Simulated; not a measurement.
**A frame of liquid 80GeO2-20CaO (mol %) from 3000 K (98 atoms): where an added charge goes**

Aim: add and remove one electron in a frame of liquid 80GeO2-20CaO (mol %) from 3000 K (98 atoms), with atoms held and relaxed, and read trapping energy and localisation.

Method: Kohn-Sham DFT, revPBE, PAW (set soft_2), plane waves.

### Step 1. The starting structure

The cell holds 98 atoms: 28 Ge, 7 Ca and 63 O. Cell: a = 11.460 Å, b = 11.460 Å, c = 11.460 Å, α = 90.0°, β = 90.0°, γ = 90.0°. 98 atoms (28 Ge, 7 Ca, 63 O) placed at random at 3.67 g/cm³, melted at 4000 K for 10 ps at fixed volume with the Morse and Coulomb pair potential with partial charges (Pedone, Malavasi, Menziani, Cormack and Segre, J. Phys. Chem. B 110, 11780 (2006)). Snapshot at the end of a hold of 10 ps at 3000 K and fixed volume.

What the set-up can't give: The network of bonds at the start is that of the classical potential that made the cell, and needn't be the one that DFT or experiment would give. Only the Γ point is sampled, in a cell whose shortest periodic width is 11 Å. The liquid is relaxed first, so the results are those of a frozen frame at zero temperature.

### Step 2. Single point at the start

A single point comes first, to see the forces before anything moves.

Input file input.yaml:

```yaml
crystal:
  lattice:
    - [11.4603, 0.0, 0.0]
    - [0.0, 11.4603, 0.0]
    - [0.0, 0.0, 11.4603]
  atoms:
    - { symbol: Ge, position: [0.04903, 0.10832, 0.54073] }
    - { symbol: Ge, position: [0.59179, 0.09086, 0.09471] }
    - { symbol: Ge, position: [0.84837, 0.01428, 0.84344] }
    - { symbol: Ge, position: [0.7092, 0.98647, 0.31785] }
    - { symbol: Ge, position: [0.79113, 0.73387, 0.92058] }
    - { symbol: Ge, position: [0.87614, 0.6832, 0.61689] }
    - { symbol: Ge, position: [0.38408, 0.44425, 0.54736] }
    - { symbol: Ge, position: [0.29491, 0.22975, 0.44934] }
    - { symbol: Ge, position: [0.64144, 0.97218, 0.61845] }
    - { symbol: Ge, position: [0.44882, 0.59557, 0.07535] }
    - { symbol: Ge, position: [0.76309, 0.28946, 0.77602] }
    - { symbol: Ge, position: [0.50293, 0.18934, 0.80756] }
    - { symbol: Ge, position: [0.37645, 0.2642, 0.00504] }
    - { symbol: Ge, position: [0.99264, 0.51934, 0.95028] }
    - { symbol: Ge, position: [0.04988, 0.3294, 0.1673] }
    - { symbol: Ge, position: [0.24952, 0.69283, 0.87007] }
    - { symbol: Ge, position: [0.29686, 0.45599, 0.22805] }
    - { symbol: Ge, position: [0.69361, 0.7167, 0.20957] }
    - { symbol: Ge, position: [0.83999, 0.93269, 0.08714] }
    - { symbol: Ge, position: [0.39971, 0.0045, 0.31186] }
    - { symbol: Ge, position: [0.89654, 0.41231, 0.54474] }
    - { symbol: Ge, position: [0.13129, 0.50162, 0.66837] }
    - { symbol: Ge, position: [0.7742, 0.28791, 0.28295] }
    - { symbol: Ge, position: [0.22256, 0.08133, 0.10908] }
    - { symbol: Ge, position: [0.08977, 0.92934, 0.89529] }
    - { symbol: Ge, position: [0.23095, 0.24351, 0.77251] }
    - { symbol: Ge, position: [0.04554, 0.81485, 0.49418] }
    - { symbol: Ge, position: [0.65165, 0.38306, 0.04275] }
    - { symbol: Ca, position: [0.37166, 0.71614, 0.49324] }
    - { symbol: Ca, position: [0.31906, 0.9553, 0.66902] }
    - { symbol: Ca, position: [0.96454, 0.5293, 0.35414] }
    - { symbol: Ca, position: [0.56792, 0.49517, 0.81389] }
    - { symbol: Ca, position: [0.00862, 0.71318, 0.16802] }
    - { symbol: Ca, position: [0.94588, 0.07631, 0.30978] }
    - { symbol: Ca, position: [0.63213, 0.65801, 0.45293] }
    - { symbol: O, position: [0.62026, 0.28171, 0.78501] }
    - { symbol: O, position: [0.77315, 0.79948, 0.117] }
    - { symbol: O, position: [0.64701, 0.72929, 0.91197] }
    - { symbol: O, position: [0.344, 0.36805, 0.12509] }
    - { symbol: O, position: [0.59054, 0.23979, 0.06736] }
    - { symbol: O, position: [0.7474, 0.05545, 0.04548] }
    - { symbol: O, position: [0.23379, 0.21791, 0.92534] }
    - { symbol: O, position: [0.73701, 0.36459, 0.16259] }
    - { symbol: O, position: [0.45952, 0.52748, 0.43327] }
    - { symbol: O, position: [0.93268, 0.14195, 0.48623] }
    - { symbol: O, position: [0.71639, 0.14142, 0.24565] }
    - { symbol: O, position: [0.83154, 0.88446, 0.91775] }
    - { symbol: O, position: [0.74218, 0.39674, 0.90407] }
    - { symbol: O, position: [0.93233, 0.2848, 0.25583] }
    - { symbol: O, position: [0.35043, 0.5726, 0.1795] }
    - { symbol: O, position: [0.12001, 0.80425, 0.97123] }
    - { symbol: O, position: [0.85248, 0.55009, 0.51193] }
    - { symbol: O, position: [0.87152, 0.82663, 0.58099] }
    - { symbol: O, position: [0.83532, 0.33527, 0.65659] }
    - { symbol: O, position: [0.12234, 0.43795, 0.22834] }
    - { symbol: O, position: [0.97745, 0.41817, 0.06623] }
    - { symbol: O, position: [0.54548, 0.07309, 0.68194] }
    - { symbol: O, position: [0.81673, 0.63548, 0.24978] }
    - { symbol: O, position: [0.38183, 0.13893, 0.3774] }
    - { symbol: O, position: [0.99041, 0.97742, 0.79776] }
    - { symbol: O, position: [0.128, 0.18841, 0.1675] }
    - { symbol: O, position: [0.96196, 0.00024, 0.04135] }
    - { symbol: O, position: [0.28996, 0.83944, 0.82524] }
    - { symbol: O, position: [0.2025, 0.37591, 0.74237] }
    - { symbol: O, position: [0.05891, 0.46435, 0.55193] }
    - { symbol: O, position: [0.33384, 0.36611, 0.3677] }
    - { symbol: O, position: [0.38721, 0.64265, 0.93085] }
    - { symbol: O, position: [0.82456, 0.68535, 0.76158] }
    - { symbol: O, position: [0.70215, 0.01856, 0.46638] }
    - { symbol: O, position: [0.53735, 0.1096, 0.92365] }
    - { symbol: O, position: [0.33184, 0.30861, 0.57168] }
    - { symbol: O, position: [0.80381, 0.33933, 0.42623] }
    - { symbol: O, position: [0.35213, 0.15377, 0.09811] }
    - { symbol: O, position: [0.58487, 0.6552, 0.1546] }
    - { symbol: O, position: [0.02398, 0.68544, 0.58697] }
    - { symbol: O, position: [0.3548, 0.14634, 0.75851] }
    - { symbol: O, position: [0.1656, 0.18799, 0.44062] }
    - { symbol: O, position: [0.12783, 0.17386, 0.6733] }
    [... 14 atom lines left out ...]
    - { symbol: O, position: [0.55009, 0.48262, 0.02648] }
    - { symbol: O, position: [0.14074, 0.56069, 0.97586] }
    - { symbol: O, position: [0.74798, 0.00231, 0.72826] }
    - { symbol: O, position: [0.82381, 0.1634, 0.85736] }
    - { symbol: O, position: [0.98438, 0.84245, 0.35671] }
    - { symbol: O, position: [0.57355, 0.8314, 0.56238] }
kpoints:
  mp_grid: { grid: [1, 1, 1] }
hamiltonian:
  xc: revpbe
scf:
  occupations: { method: gaussian, width: 0.025 }
output:
  forces: true
```

Command:

```sh
> dft run input.yaml --threads 4 --pin off --max-ram 8192MiB --backend cpu --events-out ev --progress --plain --runs-dir out
```

Numbers of over 12 decimals in the logs are rounded to 6 here.

Output:

```text
Engine: dft, aarch64-unknown-linux-gnu
Pseudopotentials: kind: paw
Pseudopotential: Ge, paw, valence charge 14, recommended cutoff 420 eV (normal), Ge.paw
Pseudopotential: Ca, paw, valence charge 10, recommended cutoff 420 eV (normal), Ca.paw
Pseudopotential: O, paw, valence charge 6, recommended cutoff 420 eV (normal), O.paw
Functional definition: revPBE
  parameter kappa = 1.245
  parameter beta = 0.066725
  exchange = pbe_x(kappa = kappa, mu = beta*pi^2/3)
  correlation = pbe_c(beta = beta)
Crystal: 98 atoms, lattice volume = 1505.178 Å³
Basis set: ecut = 420 eV, 29423 PW (Γ), exchange–correlation on 160×160×160 points (8 copies of the dense FFT grid, shifted against one another)
Bands: 518, of which v1, the nominal top of the filled ones, is band 420 counted from 1 (419 counted from 0)
Symmetry: 1 space group operations
Space group: P1 (ITA 1), of the structure as read, at distance tolerance 1.1e-4 Å
k-points: 1
Non-local potential: Ge, projectors of the file, l = 0: 2, l = 1: 2, l = 2: 3, l = 3: 1
Non-local potential: Ca, projectors of the file, l = 0: 3, l = 1: 2, l = 2: 2
Non-local potential: O, projectors of the file, l = 0: 2, l = 1: 2, l = 2: 1
PAW form: soft (Blöchl's): semilocal exchange-correlation on the pseudo side does not see the compensation charge
PAW frozen core: Ge, regenerated for the run's functional, and the local potential with it (the file was generated under x = pbe(κ = 0.804, μ = 0.219515), c = pbe(β = 0.066725))
PAW frozen core: Ca, regenerated for the run's functional, and the local potential with it (the file was generated under x = pbe(κ = 0.804, μ = 0.219515), c = pbe(β = 0.066725))
PAW frozen core: O, regenerated for the run's functional, and the local potential with it (the file was generated under x = pbe(κ = 0.804, μ = 0.219515), c = pbe(β = 0.066725))
PAW one-centre angular grid: Ge, 590 points (default); XC on 64 Gauss nodes
PAW one-centre angular grid: Ca, 110 points (default); XC on 64 Gauss nodes
PAW one-centre angular grid: O, 110 points (default); XC on 64 Gauss nodes
Initial density: superposition of atomic densities (neutral atoms: chi_scale 0, normalization atom), corrected by the library's trained network
Initial wavefunctions: pseudopotential atomic-orbital guess
Functional: x = revpbe(κ = 1.245, μ = 0.219515), c = pbe(β = 0.066725)
SCF iter   1: F=—  HF=-168910.600017 eV  |F-HF|=—  |Δ(HF+E_count)|=         —  Δρ=7.69e-3  dr2=1.46e0  ethr=1.77e-3  ⟨swp⟩=6.0  Hψ=2067  notcnv=0  defer=75
preconditioner: auto → LDOS  [insulator: Δε(μ)=0.086 eV  Ē_g=19.220 eV  σ=0.025 eV  W_gap=0.98  n_scr=388 (ndim 8)  ℏωp=27.5 eV  f_vac=0.220  D(μ)=4.79/eV (n_scr^D=6)  ε∞_Penn≈3.0  β→1.0]
SCF iter   2: F=—  HF=-168910.759950 eV  |F-HF|=—  |Δ(HF+E_count)|=   1.60e-1  Δρ=1.70e-2  dr2=7.11e0  ethr=1.74e-4  ⟨swp⟩=3.0  Hψ=798  notcnv=0  defer=90
SCF iter   3: F=—  HF=-168910.428393 eV  |F-HF|=—  |Δ(HF+E_count)|=   3.32e-1  Δρ=4.00e-3  dr2=3.91e-1  ethr=1.74e-4  ⟨swp⟩=3.0  Hψ=630  notcnv=0  defer=90
SCF iter   4: F=—  HF=-168910.424926 eV  |F-HF|=—  |Δ(HF+E_count)|=   3.47e-3  Δρ=3.58e-3  dr2=3.39e-1  ethr=4.66e-5  ⟨swp⟩=2.0  Hψ=567  notcnv=0  defer=58
automatic band count: iteration 4 solves 486 bands in place of 518: the levels show a gap, and the empty bands left out lie too high to hold charge; the band table lists the bands solved (type scf.n_extra_bands for more)
SCF iter   5: F=—  HF=-168910.415595 eV  |F-HF|=—  |Δ(HF+E_count)|=   9.33e-3  Δρ=2.83e-3  dr2=2.19e-1  ethr=4.04e-5  ⟨swp⟩=2.0  Hψ=431  notcnv=0  defer=58
SCF iter   6: F=—  HF=-168910.418227 eV  |F-HF|=—  |Δ(HF+E_count)|=   2.63e-3  Δρ=1.67e-3  dr2=5.65e-2  ethr=2.60e-5  ⟨swp⟩=2.0  Hψ=585  notcnv=0  defer=58
SCF iter   7: F=—  HF=-168910.418599 eV  |F-HF|=—  |Δ(HF+E_count)|=   3.72e-4  Δρ=1.05e-3  dr2=2.53e-2  ethr=6.72e-6  ⟨swp⟩=2.0  Hψ=620  notcnv=0  defer=58
SCF iter   8: F=—  HF=-168910.420541 eV  |F-HF|=—  |Δ(HF+E_count)|=   1.94e-3  Δρ=4.68e-4  dr2=5.55e-3  ethr=3.02e-6  ⟨swp⟩=2.0  Hψ=602  notcnv=0  defer=58
SCF iter   9: F=—  HF=-168910.421089 eV  |F-HF|=—  |Δ(HF+E_count)|=   5.48e-4  Δρ=4.48e-4  dr2=4.49e-3  ethr=6.60e-7  ⟨swp⟩=2.0  Hψ=611  notcnv=0  defer=58
SCF iter  10: F=—  HF=-168910.420849 eV  |F-HF|=—  |Δ(HF+E_count)|=   2.40e-4  Δρ=3.21e-4  dr2=2.19e-3  ethr=5.35e-7  ⟨swp⟩=2.0  Hψ=598  notcnv=0  defer=58
[...]
SCF iter  13: F=—  HF=-168910.420866 eV  |F-HF|=—  |Δ(HF+E_count)|=   1.74e-5  Δρ=9.76e-5  dr2=1.92e-4  ethr=5.22e-8  ⟨swp⟩=2.0  Hψ=598  notcnv=0  defer=58
SCF iter  14: F=—  HF=-168910.420871 eV  |F-HF|=—  |Δ(HF+E_count)|=   5.03e-6  Δρ=6.30e-5  dr2=8.02e-5  ethr=2.29e-8  ⟨swp⟩=2.0  Hψ=613  notcnv=0  defer=58
SCF iter  15: F=—  HF=-168910.420700 eV  |F-HF|=—  |Δ(HF+E_count)|=   1.71e-4  Δρ=3.56e-5  dr2=2.38e-5  ethr=9.55e-9  ⟨swp⟩=2.0  Hψ=901  notcnv=0  defer=58
SCF iter  16: F=—  HF=-168910.420701 eV  |F-HF|=—  |Δ(HF+E_count)|=   1.01e-6  Δρ=2.41e-5  dr2=1.09e-5  ethr=2.84e-9  ⟨swp⟩=2.0  Hψ=598  notcnv=0  defer=58
SCF iter  17: F=—  HF=-168910.420703 eV  |F-HF|=—  |Δ(HF+E_count)|=   2.32e-6  Δρ=1.54e-5  dr2=4.65e-6  ethr=1.29e-9  ⟨swp⟩=2.0  Hψ=636  notcnv=0  defer=58
SCF iter  18: F=—  HF=-168910.420704 eV  |F-HF|=—  |Δ(HF+E_count)|=   2.46e-7  Δρ=9.52e-6  dr2=1.85e-6  ethr=5.53e-10  ⟨swp⟩=2.0  Hψ=636  notcnv=0  defer=58
SCF iter  19: F=—  HF=-168910.420704 eV  |F-HF|=—  |Δ(HF+E_count)|=   6.18e-8  Δρ=5.70e-6  dr2=6.82e-7  ethr=2.20e-10  ⟨swp⟩=2.0  Hψ=598  notcnv=0  defer=58
SCF iter  20: F=—  HF=-168910.420704 eV  |F-HF|=—  |Δ(HF+E_count)|=   1.39e-7  Δρ=3.68e-6  dr2=2.94e-7  ethr=8.12e-11  ⟨swp⟩=2.0  Hψ=622  notcnv=0  defer=58
SCF iter  21: F=—  HF=-168910.420704 eV  |F-HF|=—  |Δ(HF+E_count)|=   2.82e-9  Δρ=2.43e-6  dr2=1.27e-7  ethr=3.50e-11  ⟨swp⟩=2.0  Hψ=612  notcnv=0  defer=58
SCF iter  22: F=-168910.420704 eV  HF=-168910.420704 eV  |F-HF|=3.45e-8  |Δ(HF+E_count)|=   3.61e-9  Δρ=1.51e-6  dr2=5.07e-8  ethr=1.19e-11  ⟨swp⟩=4.0  Hψ=1181  notcnv=0
SCF 1 converged in 22 iterations: F = -168910.420704 eV  dr2 = 5.07e-8
  greatest PAW one-centre occupation: 0.999 electrons in one spin orbital (limit 2), on the Ge atom at site 18 (counted from 0), in its partial waves of l = 2
SCF converged after 22 iterations
Free energy (F): -168910.420704 eV
Harris-Foulkes:  -168910.420704 eV  (|F-HF|=3.45e-8)
Internal energy: -168910.409943 eV  (E = F + TS)
E sigma→0 (E₀):  -168910.415323 eV
Entropy (-TS):   -0.010761 eV (-0.110 meV/atom)
Fermi energy:    5.101313 eV
--- Per-component energies (eV) ---
  E_band       = -7956.019625
  E_kinetic    = 16147.637118
  E_local      = -126503.878891  (includes V_loc(G=0)·N_el)
  E_nonlocal   = 15336.447905
  E_hartree    = 53818.660237
  E_xc         = -7710.861731
  E_vxc        = -8901.761201  (∫ρ·V_xc dr)
  E_paw        = -72885.957501  (= ΣΔE_a)
  E_vpaw       = -11671.947775  (= ΣTr[D̂ρ^β])
  E_aug_tail   = 0.163394  (compensation charges beyond the density's cutoff)
  E_ewald      = -47107.728445
  E_core_change = -4.892030  (= ΣΔE_core)
  E_smearing   = -0.010761  (= −TS)
  E_closure    = -0.000000  (closes the sum)
  Σ components = -168910.420704   (vs F -168910.420704, Δ=0.00e0)
--- Forces (eV/Å), atoms counted from 1 ---
  atom   1  Ge     9.68088858     3.01983651     6.21337424
  atom   2  Ge     1.57801852    -0.26485854    -2.44563374
  atom   3  Ge    -1.62138334     1.54376981    -2.03091365
  atom   4  Ge    -6.42824906    -1.03315976     4.11242435
  atom   5  Ge     0.07366684    -1.85932263    -2.81980902
  atom   6  Ge    -0.24957771     0.75057466     3.17017033
  atom   7  Ge     1.63956050     1.81023080    -3.05114472
  atom   8  Ge     3.95252519     4.12301865    -0.45317125
  atom   9  Ge     0.00012196    -1.97978306    -1.01992696
  atom  10  Ge     3.71430771     1.48746135    -3.50718271
  atom  11  Ge     3.81261906    -1.66101236     4.52162794
  atom  12  Ge    -2.46911478    -1.53941585    -3.07608036
  atom  13  Ge    -2.55632081     2.10998294    -2.12080943
  atom  14  Ge     3.05357340    -2.30572697    -3.35925115
[...]
atom  97  O      0.36711109    -1.13534093    -1.72301813
  atom  98  O      0.61766103     0.49499285     1.31226515
  max |Σ_I F_I| component: 1.08e-4 eV/Å
```

Elapsed: 39 s, on 4 threads of Arm Neoverse V1, shared host; peak memory 2.2 GiB; 2.5 min of CPU time.

In the SCF lines HF is the Harris–Foulkes energy and dr2 the Hartree energy of the density residual, in eV; the loop may stop once dr2 is under the threshold and the program's other checks hold. Hψ counts applications of the Hamiltonian.

The r.m.s. force at the start is 2.5 eV/Å.

(Part 1 of 5 ends here.)

[Logs are printed without paths, hosts, clocks, repeated set-up lines and the standing remarks that a program may print on its own settings, such as how far it seeks lower states.]

[Hosts, paths, dates, database ids (printed as entryN), source tags and the programs' standing remarks are cut or masked in the printed files.]
